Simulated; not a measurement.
**BeS: what the settings do to the optical spectrum**

Settings are changed, step by step, from a base run on BeS. The cell comes from an older database entry, whose edges can differ from later determinations, mostly by under a per cent.

Method: DFT, PBE, plane-wave PAW, default files, scalar-relativistic, independent-particle optical response without local fields.

The database entry behind the starting cell differs from later determinations by our own check (0.1 to 0.3 % short, probably kX units), so it need not match the best structure at ambient conditions.

In doubt: masses and optical values from hybrid runs of this build are listed as unsure, which bears on optical spectra.

## Step 1: The starting structure

Symmetry: F-43m, No. 216, cubic system. Conventional cell: a = 4.850 Å, b = 4.850 Å, c = 4.850 Å, α = 90.00°, β = 90.00°, γ = 90.00°. S has 4 Be at 2.10 Å nearest. Nearest to Be lie 4 S at 2.10 Å. Farther neighbours and most contacts between anions are not listed.

## Step 2: Spectrum

With the density converged, the vertical transitions are summed over the zone.

Contents of input.yaml:

```yaml
crystal:
  lattice:
    - [0.0, 2.425, 2.425]
    - [2.425, 0.0, 2.425]
    - [2.425, 2.425, 0.0]
  atoms:
    - { symbol: S, position: [0.75, 0.75, 0.75] }
    - { symbol: Be, position: [0.0, 0.0, 0.0] }
kpoints:
  mp_grid: { grid: [8, 8, 8] }
scf:
  occupations: { method: fixed }
hamiltonian:
  xc: pbe
  pseudopotentials: { kind: paw }
output:
  optics:
    e_range: [0, 20]
    de: 0.05
    sigma: 0.1
    nscf_kmesh: { grid: [10, 10, 10] }
    bands: { spectra_wanted_up_to: 20 }
```

Command:

```bash
> dft run input.yaml --threads 4 --pin off --max-ram 8192MiB --backend cpu --events-out ev --progress --plain --runs-dir out
```

Numbers of over 12 decimals in the logs are rounded to 6 here.

The log of the run:

```text
[...]
Crystal: 2 atoms, lattice volume = 28.521 Å³
Basis set: ecut = 420 eV, 537 PW (Γ)
Bands: 8, of which v1, the nominal top of the filled ones, is band 4 counted from 1 (3 counted from 0)
[...]
Space group: F-43m (ITA 216), of the structure as read, at distance tolerance 3.1e-5 Å
k-points: 29 of 512 (time reversal used)
[...]
preconditioner: auto → none  [insulator: Δε(μ)=3.109 eV  Ē_g=12.793 eV  n_scr=0 (ndim 8)  ℏωp=19.7 eV  f_vac=0.000  ε∞_Penn≈3.4]
[...]
SCF 1 converged in 8 iterations: F = -996.963261 eV  dr2 = 1.29e-12
[...]
SCF converged after 8 iterations
Free energy (F): -996.963261 eV
[...]
Fermi energy:    5.339949 eV
[...]
(head of the table of spectra)
# eps_inf(xx yy zz) = 5.723404 5.723404 5.723404
# eps_inf_bands = all
# eps_inf_summed_bands(xx yy zz) = 5.713337 5.713337 5.713337
# eps_inf_completed(xx yy zz) = 5.723404 5.723404 5.723404
# k_sum = mesh_cells
# eps2_relative_error = 0.0012
# eps_inf_relative_error = 0.0038
# f_sum_n_eff(xx yy zz) = 6.867094 6.867094 6.867094 of n_electrons = 8.000000
# f_sum_n_eff_momentum_only(xx yy zz) = 8.973857 8.973857 8.973857
# n_bands = 19
# n_bands_set_by = photon_energy
# valid_up_to_ev = 28.750114
# evaluated_top_ev = 47.400000
# all_electron_strengths = true
# band_completion = completed
# lanczos_steps = 6
# wanted_up_to_ev = 20.000000
# change_inside_cells = 0.0001 (estimated)
```

It took 2.4 s on 4 threads of Intel Xeon Platinum 8488C (Sapphire Rapids), shared host; peak memory 0.59 GiB; 8.3 s of CPU time.

Numbers from this step:

```
electronic dielectric constant ε∞, mean over x, y and z (by symmetry where fewer were run) : 5.723
absorption onset, first axis (α over 10⁴ cm⁻¹, or the direct gap if that lies higher)      : 5.652 eV
main peak of Im epsilon, first axis                                                        : 6.962 eV
least direct gap on the mesh                                                               : 5.652 eV
bands summed                                                                               : 19
spectra valid up to                                                                        : 28.75 eV
program's estimate of the k-sum error in Im epsilon                                        : 0.12 %
electrons in the f-sum                                                                     : 6.867
```

Table of Im ε, any direction by photon energy; read off at these points:

```csv
photon energy (eV),"Im ε, any direction"
5.0,0
5.5,0.126
6.0,9.31
6.5,16.3
7.0,26.2
7.5,14.1
8.0,10.9
8.5,8.45
9.0,6.17
9.5,4.61
10.0,3.50
10.5,2.69
11.0,2.20
11.5,2.29
12.0,1.89
12.5,1.72
13.0,1.54
13.5,1.19
14.0,1.000
14.5,0.854
15.0,0.805
15.5,0.636
16.0,0.582
16.5,0.526
17.0,0.470
17.5,0.425
18.0,0.385
18.5,0.316
19.0,0.313
19.5,0.363
20.0,0.358
```

The Im ε, any direction has its highest peak at 6.95 eV. 

## Step 3: Base functional on a coarse mesh, 8×8×8

To tell the functional's effect from that of the sum over k, the base functional is repeated as a sum at the points of a coarse mesh.

input.yaml, the sections that differ from step 2:

```yaml
kpoints:
  mp_grid: { grid: [6, 6, 6] }
scf:
  occupations: { method: fixed }
  n_extra_bands: 12
output:
  optics:
    e_range: [0, 12]
    de: 0.05
    sigma: 0.2
    nscf_kmesh: { grid: [8, 8, 8] }
    kdotp_interpolation: "off"
    bands: scf
# crystal, hamiltonian: as in step 2
```

The log of the run:

```text
[...]
Crystal: 2 atoms, lattice volume = 28.521 Å³
Basis set: ecut = 420 eV, 537 PW (Γ)
Bands: 16, of which v1, the nominal top of the filled ones, is band 4 counted from 1 (3 counted from 0)
[...]
k-points: 16 of 216 (time reversal used)
[...]
SCF 1 converged in 8 iterations: F = -996.960582 eV  dr2 = 8.36e-13
[...]
SCF converged after 8 iterations
Free energy (F): -996.960582 eV
[...]
Fermi energy:    5.341745 eV
[...]
(head of the table of spectra)
# eps_inf(xx yy zz) = 5.738071 5.738071 5.738071
# eps_inf_bands = summed_by_request
# eps_inf_summed_bands(xx yy zz) = 5.738071 5.738071 5.738071
# k_sum = mesh_points (output.optics.kdotp_interpolation: off)
# eps_inf_relative_error = 0.0115
# f_sum_n_eff(xx yy zz) = 6.815201 6.815201 6.815201 of n_electrons = 8.000000
# f_sum_n_eff_momentum_only(xx yy zz) = 8.889915 8.889915 8.889915
# n_bands = 16
# valid_up_to_ev = 23.500462
# evaluated_top_ev = 43.250000
# all_electron_strengths = true
```

Wall time 0.77 s (4 threads); peak memory 0.39 GiB.

This step gave:

| Property | Result |
| --- | --- |
| electronic dielectric constant ε∞, mean over x, y and z (by symmetry where fewer were run) | 5.738 |
| least direct gap on the mesh | 5.650 eV |
| bands summed | 16 |
| spectra valid up to | 23.50 eV |
| electrons in the f-sum | 6.815 |

The sum runs over mesh points 0.28 Å⁻¹ apart with no interpolation, so peaks are partly noise of the mesh and static values carry its error.

The runs together. The Im ε by photon energy; read off at these points:

| photon energy (eV) | base run | base functional on a coarse mesh, 8×8×8 |
| --- | --- | --- |
| 5.0 | 0 | 0 |
| 6.0 | 9.31 | 8.96 |
| 6.8 | 22.5 | 23.2 |
| 7.0 | 26.2 | 19.6 |
| 8.0 | 10.9 | 9.86 |
| 8.4 | 9.19 | 16.1 |
| 9.0 | 6.17 | 7.93 |
| 10.0 | 3.50 | 2.04 |
| 11.0 | 2.20 | 2.33 |
| 12.0 | 1.89 | 3.23 |
| 13.0 | 1.54 | - |
| 14.0 | 1.000 | - |
| 15.0 | 0.805 | - |
| 16.0 | 0.582 | - |
| 17.0 | 0.470 | - |
| 18.0 | 0.385 | - |
| 19.0 | 0.313 | - |
| 20.0 | 0.358 | - |

ε∞ goes from 5.72 to 5.74 and the least direct gap stays at 5.65 eV, in 32 % of the base run's time. The lines are 0.2 eV wide here and 0.1 eV there, which moves peaks by itself. This run lacks the estimate for the higher bands; the summed bands alone gave 5.71 in the other.

## Step 4: Hybrid HSE06

A hybrid functional mixes in exact exchange, which opens the gap towards quasiparticle values at a higher cost.

This step: DFT, HSE06, plane-wave PAW, default files, scalar-relativistic, independent-particle optical response without local fields.

input.yaml: that of step 3 with these lines changed.

```diff
@@ -14,3 +14,3 @@
 hamiltonian:
-  xc: pbe
+  xc: hse06
   pseudopotentials: { kind: paw }
@@ -22,3 +22,2 @@
     nscf_kmesh: { grid: [8, 8, 8] }
-    kdotp_interpolation: "off"
     bands: scf
```

The log of the run:

```text
[...]
Crystal: 2 atoms, lattice volume = 28.521 Å³
Basis set: ecut = 420 eV, 537 PW (Γ)
Bands: 16, of which v1, the nominal top of the filled ones, is band 4 counted from 1 (3 counted from 0)
[...]
k-points: 16 of 216 (time reversal used)
[...]
SCF 3 converged in 5 iterations: F = -997.771293 eV  dr2 = 3.87e-13
[...]
Free energy (F): -997.771293 eV
[...]
Fermi energy:    4.692599 eV
[...]
(head of the table of spectra)
# eps_inf(xx yy zz) = 4.852910 4.852910 4.852910
# eps_inf_bands = summed_by_request
# eps_inf_summed_bands(xx yy zz) = 4.852910 4.852910 4.852910
# k_sum = mesh_points (a hybrid's exchange is known at the k-points alone)
# f_sum_n_eff(xx yy zz) = 7.744086 7.744086 7.744086 of n_electrons = 8.000000
# f_sum_n_eff_momentum_only(xx yy zz) = 7.787999 7.787999 7.787999
# n_bands = 16
# valid_up_to_ev = 16.146542
# evaluated_top_ev = 46.900000
# all_electron_strengths = true
```

Elapsed: 93 s, on 4 threads; peak memory 0.86 GiB; 5.9 min of CPU time.

This step gave:

```
electronic dielectric constant ε∞, mean over x, y and z (by symmetry where fewer were run) : 4.853
least direct gap on the mesh                                                               : 6.870 eV
spectra valid up to                                                                        : 16.15 eV
electrons in the f-sum                                                                     : 7.744
```

The sum runs over mesh points 0.28 Å⁻¹ apart with no interpolation, so peaks are partly noise of the mesh and static values carry its error.

The Im ε has structure finer than the step of the table below, so its rows give means over 0.5 eV, whole bins alone (the curve runs from 0 to 12 eV). Peaks (eV: height): yardstick 6.85: 23.5, 7.60: 14.4, 8.45: 16.4; hybrid HSE06 8.10: 20.5, 8.90: 13.5, 9.90: 15.1.

The runs together. Table of Im ε by photon energy; means over each step:

| photon energy (eV) | yardstick | hybrid HSE06 |
| --- | --- | --- |
| 5.0 | 0.00167 | 0 |
| 5.5 | 1.83 | 0 |
| 6.0 | 10.3 | 0 |
| 6.5 | 17.6 | 0.262 |
| 7.0 | 17.9 | 5.25 |
| 7.5 | 11.5 | 13.4 |
| 8.0 | 10.5 | 17.9 |
| 8.5 | 15.2 | 9.75 |
| 9.0 | 7.78 | 11.4 |
| 9.5 | 1.77 | 10.5 |
| 10.0 | 2.15 | 13.5 |
| 10.5 | 1.83 | 5.63 |
| 11.0 | 2.44 | 1.64 |
| 11.5 | 2.95 | 2.15 |

Against “base functional on a coarse mesh, 8×8×8”: ε∞ goes from 5.74 to 4.85 and the least direct gap goes from 5.65 to 6.87 eV, at 121 times that run's time.

## Step 5: Functional LDA

The cell stays as it is, so only the potential changes with the functional.

This step: DFT, LDA, plane-wave PAW, default files, scalar-relativistic, independent-particle optical response without local fields.

Contents of input.yaml:

```yaml
crystal:
  lattice:
    - [0.0, 2.425, 2.425]
    - [2.425, 0.0, 2.425]
    - [2.425, 2.425, 0.0]
  atoms:
    - { symbol: S, position: [0.75, 0.75, 0.75] }
    - { symbol: Be, position: [0.0, 0.0, 0.0] }
kpoints:
  mp_grid: { grid: [8, 8, 8] }
scf:
  occupations: { method: fixed }
hamiltonian:
  xc: lda
  pseudopotentials: { kind: paw }
output:
  optics:
    e_range: [0, 20]
    de: 0.05
    sigma: 0.1
    nscf_kmesh: { grid: [10, 10, 10] }
    bands: { spectra_wanted_up_to: 20 }
```

The log of the run:

```text
[...]
Crystal: 2 atoms, lattice volume = 28.521 Å³
Basis set: ecut = 420 eV, 537 PW (Γ)
Bands: 8, of which v1, the nominal top of the filled ones, is band 4 counted from 1 (3 counted from 0)
[...]
k-points: 29 of 512 (time reversal used)
[...]
SCF 1 converged in 8 iterations: F = -960.009289 eV  dr2 = 6.62e-12
[...]
SCF converged after 8 iterations
Free energy (F): -960.009289 eV
[...]
Fermi energy:    5.164780 eV
[...]
(head of the table of spectra)
# eps_inf(xx yy zz) = 5.909963 5.909963 5.909963
# eps_inf_bands = all
# eps_inf_summed_bands(xx yy zz) = 5.899842 5.899842 5.899842
# eps_inf_completed(xx yy zz) = 5.909963 5.909963 5.909963
# k_sum = mesh_cells
# eps2_relative_error = 0.0012
# eps_inf_relative_error = 0.0038
# f_sum_n_eff(xx yy zz) = 6.850864 6.850864 6.850864 of n_electrons = 8.000000
# f_sum_n_eff_momentum_only(xx yy zz) = 9.016738 9.016738 9.016738
# n_bands = 19
# n_bands_set_by = photon_energy
# valid_up_to_ev = 28.545437
# evaluated_top_ev = 47.050000
# all_electron_strengths = true
# band_completion = completed
# lanczos_steps = 6
# wanted_up_to_ev = 20.000000
# change_inside_cells = 0.0001 (estimated)
```

Run time: 2.4 s. Hardware: 4 threads; peak memory 0.6 GiB; 8.1 s of CPU time.

This step gave:

```
electronic dielectric constant ε∞, mean over x, y and z (by symmetry where fewer were run) : 5.910
absorption onset, first axis (α over 10⁴ cm⁻¹, or the direct gap if that lies higher)      : 5.517 eV
main peak of Im epsilon, first axis                                                        : 6.825 eV
least direct gap on the mesh                                                               : 5.517 eV
bands summed                                                                               : 19
spectra valid up to                                                                        : 28.55 eV
electrons in the f-sum                                                                     : 6.851
```

The Im ε has structure finer than the step of the table below, so its rows give means over 1 eV, whole bins alone (the curve runs from 0 to 20 eV). Peaks (eV: height): base run 7.0: 26.6; functional LDA 6.8: 26.8.

The runs together. Im ε against photon energy; means over each step:

```csv
photon energy (eV),base run,functional LDA
4,0,0
5,0.00450,0.181
6,8.43,11.2
7,19.2,19.0
8,11.4,10.8
9,6.28,5.86
10,3.55,3.32
11,2.41,2.35
12,1.91,1.83
13,1.52,1.44
14,1.01,0.964
15,0.771,0.738
16,0.583,0.573
17,0.473,0.459
18,0.380,0.375
19,0.330,0.335
```

ε∞ goes from 5.72 to 5.91, the least direct gap goes from 5.65 to 5.52 eV, the onset goes from 5.65 to 5.52 eV and the main peak goes from 6.96 to 6.83 eV, at about the same cost.

## Step 6: Functional r2SCAN

r2SCAN is a meta-GGA; through the kinetic-energy density it tends to open gaps somewhat over a GGA.

This step: DFT, r2SCAN, plane-wave PAW, default files, scalar-relativistic, independent-particle optical response without local fields.

input.yaml: that of step 5 with these lines changed.

```diff
@@ -13,3 +13,3 @@
 hamiltonian:
-  xc: lda
+  xc: r2scan
   pseudopotentials: { kind: paw }
```

The log of the run:

```text
[...]
Crystal: 2 atoms, lattice volume = 28.521 Å³
Basis set: ecut = 500 eV, 725 PW (Γ), exchange–correlation on 108×108×108 points (64 copies of the dense FFT grid, shifted against one another)
Bands: 8, of which v1, the nominal top of the filled ones, is band 4 counted from 1 (3 counted from 0)
[...]
k-points: 29 of 512 (time reversal used)
[...]
SCF 1 converged in 7 iterations: F = -1001.594978 eV  dr2 = 5.94e-12
[...]
SCF converged after 7 iterations
Free energy (F): -1001.594978 eV
[...]
Fermi energy:    5.131041 eV
[...]
(head of the table of spectra)
# eps_inf(xx yy zz) = 5.218861 5.218861 5.218861
# eps_inf_bands = all
# eps_inf_summed_bands(xx yy zz) = 5.209019 5.209019 5.209019
# eps_inf_completed(xx yy zz) = 5.218861 5.218861 5.218861
# k_sum = mesh_cells
# eps2_relative_error = 0.0014
# eps_inf_relative_error = 0.0037
# f_sum_n_eff(xx yy zz) = 7.233123 7.233123 7.233123 of n_electrons = 8.000000
# f_sum_n_eff_momentum_only(xx yy zz) = 8.500504 8.500504 8.500504
# n_bands = 19
# n_bands_set_by = photon_energy
# valid_up_to_ev = 30.258813
# evaluated_top_ev = 49.850000
# all_electron_strengths = true
# band_completion = completed
# lanczos_steps = 7
# wanted_up_to_ev = 20.000000
# change_inside_cells = 0.0001 (estimated)
```

It took 3.9 s on 4 threads; peak memory 0.68 GiB.

This step gave:

- electronic dielectric constant ε∞, mean over x, y and z (by symmetry where fewer were run): 5.219
- absorption onset, first axis (α over 10⁴ cm⁻¹, or the direct gap if that lies higher): 6.227 eV
- main peak of Im epsilon, first axis: 7.571 eV
- least direct gap on the mesh: 6.227 eV
- spectra valid up to: 30.26 eV
- program's estimate of the k-sum error in Im epsilon: 0.14 %
- electrons in the f-sum: 7.233

The runs together. Table of Im ε by photon energy; read off at these points:

| photon energy (eV) | base run | functional r2SCAN |
| --- | --- | --- |
| 5.0 | 0 | 0 |
| 5.5 | 0.126 | 0 |
| 6.0 | 9.31 | 0.00253 |
| 6.5 | 16.3 | 6.79 |
| 7.0 | 26.2 | 13.3 |
| 7.5 | 14.1 | 23.2 |
| 8.0 | 10.9 | 13.0 |
| 8.5 | 8.45 | 11.0 |
| 9.0 | 6.17 | 8.95 |
| 9.5 | 4.61 | 6.47 |
| 10.0 | 3.50 | 4.85 |
| 10.5 | 2.69 | 3.74 |
| 11.0 | 2.20 | 2.88 |
| 11.5 | 2.29 | 2.32 |
| 12.0 | 1.89 | 2.44 |
| 12.5 | 1.72 | 2.04 |
| 13.0 | 1.54 | 1.76 |
| 13.5 | 1.19 | 1.63 |
| 14.0 | 1.000 | 1.37 |
| 14.5 | 0.854 | 1.07 |
| 15.0 | 0.805 | 0.931 |
| 15.5 | 0.636 | 0.800 |
| 16.0 | 0.582 | 0.756 |
| 16.5 | 0.526 | 0.621 |
| 17.0 | 0.470 | 0.553 |
| 17.5 | 0.425 | 0.496 |
| 18.0 | 0.385 | 0.451 |
| 18.5 | 0.316 | 0.409 |
| 19.0 | 0.313 | 0.363 |
| 19.5 | 0.363 | 0.287 |
| 20.0 | 0.358 | 0.293 |

ε∞ goes from 5.72 to 5.22, the least direct gap goes from 5.65 to 6.23 eV, the onset goes from 5.65 to 6.23 eV and the main peak goes from 6.96 to 7.57 eV, at 1.6 times the base run's time.

## Step 7: Static response with local fields, r2SCAN

Perturbation theory gives the static response with local fields and the functional's kernel, and it needs no empty bands.

This step: DFT, r2SCAN, plane-wave PAW, default files, scalar-relativistic, static field response by perturbation theory with local fields.

input.yaml, the sections that differ from step 6:

```yaml
dielectric: {}
# crystal, kpoints, scf, hamiltonian: as in step 6
# output: removed
```

The log of the run:

```text
[...]
Crystal: 2 atoms, lattice volume = 28.521 Å³
Basis set: ecut = 500 eV, 725 PW (Γ), exchange–correlation on 108×108×108 points (64 copies of the dense FFT grid, shifted against one another)
Bands: 8, of which v1, the nominal top of the filled ones, is band 4 counted from 1 (3 counted from 0)
[...]
k-points: 95 of 512 (irreducible under 4 space group operations, time reversal used)
[...]
SCF 1 converged in 7 iterations: F = -1001.594978 eV  dr2 = 5.69e-12
[...]
DFPT response loops at Γ: preconditioner auto → none (the input reference at scf.mixing.eps_inf says where Resta's filter doesn't serve); β = 0.50; Broyden in place of MSR1
[...]
Bands: 5, of which v1, the nominal top of the filled ones, is band 4 counted from 1 (3 counted from 0)
k-points: 60 of 512 (irreducible under 6 space group operations, time reversal used)
[...]
SCF 1 converged in 3 iterations: F = -1001.594983 eV  dr2 = 3.12e-9
[...]
SCF converged after 7 iterations
Free energy (F): -1001.594978 eV
[...]
Fermi energy:    5.131042 eV
[...]
ε∞ (high-frequency dielectric tensor):
[...]
solved inside a basis spanned on kpoints, on 8×8×8 k-points, its susceptibility summed on 12×12×12: ε∞ is read to err by 1.3e-2, Z* by 6.5e-3 e (field_mesh: kpoints solves on kpoints); Z* is corrected for what the basis lacks
```

It took 8.6 s on 4 threads; peak memory 0.73 GiB; 30 s of CPU time.

Read-outs, printed or worked out from the files:

```
electronic dielectric constant ε∞, mean over x, y and z (by symmetry where fewer were run) : 4.958
```

ε∞ with local fields:

```
4.96 0.00 0.00
0.00 4.96 0.00
0.00 0.00 4.96
```

Diagonal elements. Born, by row:

```
atom  Z*xx (e)  Z*yy (e)  Z*zz (e)
  S1    -1.654    -1.654    -1.654
 Be2     1.654     1.654     1.654
```

The ε∞ with local fields is isotropic, 4.96.

## Step 8: Cost and result

Missteps, static runs and runs along another axis are left out of this table.

Times are for 4 threads of Intel Xeon Platinum 8488C (Sapphire Rapids), shared host. The series side by side:

```csv
no.,run,"electronic dielectric constant ε∞, mean over x, y and z (by symmetry where fewer were run)",least direct gap on the mesh (eV),time,memory (GiB)
1,spectrum,5.723,5.652,2.4 s,0.59
2,"base functional on a coarse mesh, 8×8×8 (k not converged)",5.738,5.650,0.77 s,0.39
3,hybrid HSE06 (k not converged),4.853,6.870,93 s,0.86
4,functional LDA,5.910,5.517,2.4 s,0.60
5,functional r2SCAN,5.219,6.227,3.9 s,0.68
```

## Step 9: Outcome

```json
{
 "electronic dielectric constant ε∞, mean over x, y and z (by symmetry where fewer were run) (independent particles)": "5.72",
 "absorption onset, first axis (α over 10⁴ cm⁻¹, or the direct gap if that lies higher)": "5.65 eV",
 "main peak of Im epsilon, first axis": "6.96 eV",
 "electronic dielectric constant ε∞, mean over x, y and z (by symmetry where fewer were run) (static response with local fields, r2SCAN)": "4.96"
}
```

What this shows: ε∞ moves most in “hybrid HSE06, against base functional on a coarse mesh, 8×8×8” (-15 %), “functional r2SCAN” (-9 %) and “functional LDA” (+3 %). Lines 0.1 eV wide carry a tail of absorption under the direct gap, past the threshold already at 5.50 eV. Across the runs of step 8 the electronic dielectric constant ε∞, mean over x, y and z (by symmetry where fewer were run) runs from 4.85 (hybrid HSE06 (k not converged)) to 5.91 (functional LDA), while the wall time spans a factor of 121. In the base spectrum excitons and phonon-assisted transitions are missing, and so are local fields; PBE gaps are as a rule too small, which pulls the onset down and ε∞ up. In the base run ε includes the program's bounded estimate of what the bands above those summed add.

[Logs are printed without paths, hosts, clocks, repeated set-up lines and the standing remarks that a program may print on its own settings, such as how far it seeks lower states.]

[Hosts, paths, dates, database ids (printed as entryN), source tags and the programs' standing remarks are cut or masked in the printed files.]
